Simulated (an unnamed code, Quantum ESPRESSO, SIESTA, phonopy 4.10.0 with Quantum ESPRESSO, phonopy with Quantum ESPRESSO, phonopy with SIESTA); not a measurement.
# KBr: vibrational entropy S against temperature, fitted and tested on a withheld row

System: KBr, 1 K and 1 Br in the cell, space group Pm-3m. Cell as run: a = 3.833, b = 3.833, c = 3.833 Å, angles 90.0, 90.0, 90.0°, 2 atoms.

Method: DFT LDA, scalar-relativistic, plane waves, JTH PAW pseudopotentials (phonopy 4.10.0 with Quantum ESPRESSO 7.5). Settings shared by all rows: X LDA, P JTH PAW, cutoff 40 Ry, smearing width 0.002 Ry, 3×3×3 k-mesh, own relaxed cell on, 2×2×2 supercell, displacement 0.01 Å, n displaced cells 2. These are harmonic frequencies at zero temperature: anharmonic shifts and linewidths and thermal expansion are left out. The q mesh stands for a supercell only 7.7 Å across, so branches between the solved wavevectors are rough. The structure comes from a database and need not be the phase that is stable at ambient conditions.

Harmonic thermodynamic functions per atom, summed by phonopy over a mesh off the zone centre; melting is ignored.

The table, with one value held back:

| temperature (K) | vibrational entropy S (J/mol-atom/K) |
| --- | --- |
| 0 | 0.00 |
| 50 | 8.37 |
| 100 | 21.10 |
| 200 | 37.01 |
| 300 | 46.86 |
| 400 | ? |
| 500 | 59.46 |
| 600 | 63.98 |
| 700 | 67.81 |
| 800 | 71.13 |
| 900 | 74.06 |
| 1000 | 76.69 |

Q: Choose a law, fit it, and give the withheld vibrational entropy S (temperature = 400 K).

**Law.** At high temperature the harmonic entropy is S = 3R [ln(T/θ₀) + 1] + b/T², with kθ₀ the geometric mean of ħω, so S − 3R ln T is a straight line in 1/T² (3R = 24.943 J/(mol K), T in K). Only rows from 300 K up are used. In symbols, S − 3R ln T = c0 + c1 (10⁴/T²), with vibrational entropy S in J/mol-atom/K.

**Fit.** Least squares on 7 rows: the means are 0.0338953 for 10⁴/T² and -95.5682 for S − 3R ln T; the sums about the means are Sxx = 0.00758787 and Sxy = 0.0154125. So c1 = Sxy/Sxx = 2.0312 and c0 = -95.5682 − c1 × 0.0338953 = -95.637.

| temperature (K) | 10⁴/T² | S − 3R ln T | computed | fit | computed − fit |
| --- | --- | --- | --- | --- | --- |
| 300 | 0.11111 | -95.4117 | 46.86 | 46.860 | 0.000 |
| 500 | 0.04 | -95.5535 | 59.46 | 59.458 | 0.002 |
| 600 | 0.027778 | -95.5812 | 63.98 | 63.981 | -0.001 |
| 700 | 0.020408 | -95.5962 | 67.81 | 67.811 | -0.001 |
| 800 | 0.015625 | -95.6069 | 71.13 | 71.132 | -0.002 |
| 900 | 0.012346 | -95.6149 | 74.06 | 74.063 | -0.003 |
| 1000 | 0.01 | -95.6129 | 76.69 | 76.686 | 0.004 |

The intercept is 3R (1 − ln θ₀), so θ₀ = exp(1 − c0/3R) = 126 K, or 87.4 cm⁻¹.

**Prediction.** At temperature = 400 K, 10⁴/T² = 0.0625, the fit gives S − 3R ln T = -95.5101, so the law predicts 53.937 J/mol-atom/K. The computed value is 53.94 J/mol-atom/K, within one unit of its last digit of the prediction. The row lies between fitted rows, so this is an interpolation.

Run time: 3.8 min on 4 threads of Intel Xeon at 2.50GHz (Skylake/Cascade Lake), shared host (Quantum ESPRESSO, forces on displaced supercells, LDA, KBr, 2 atoms in the unit cell, k-mesh 3×3×3, supercell 2×2×2).

[Hosts, paths, dates, database ids (printed as entryN), source tags and the programs' standing remarks are cut or masked in the printed files.]
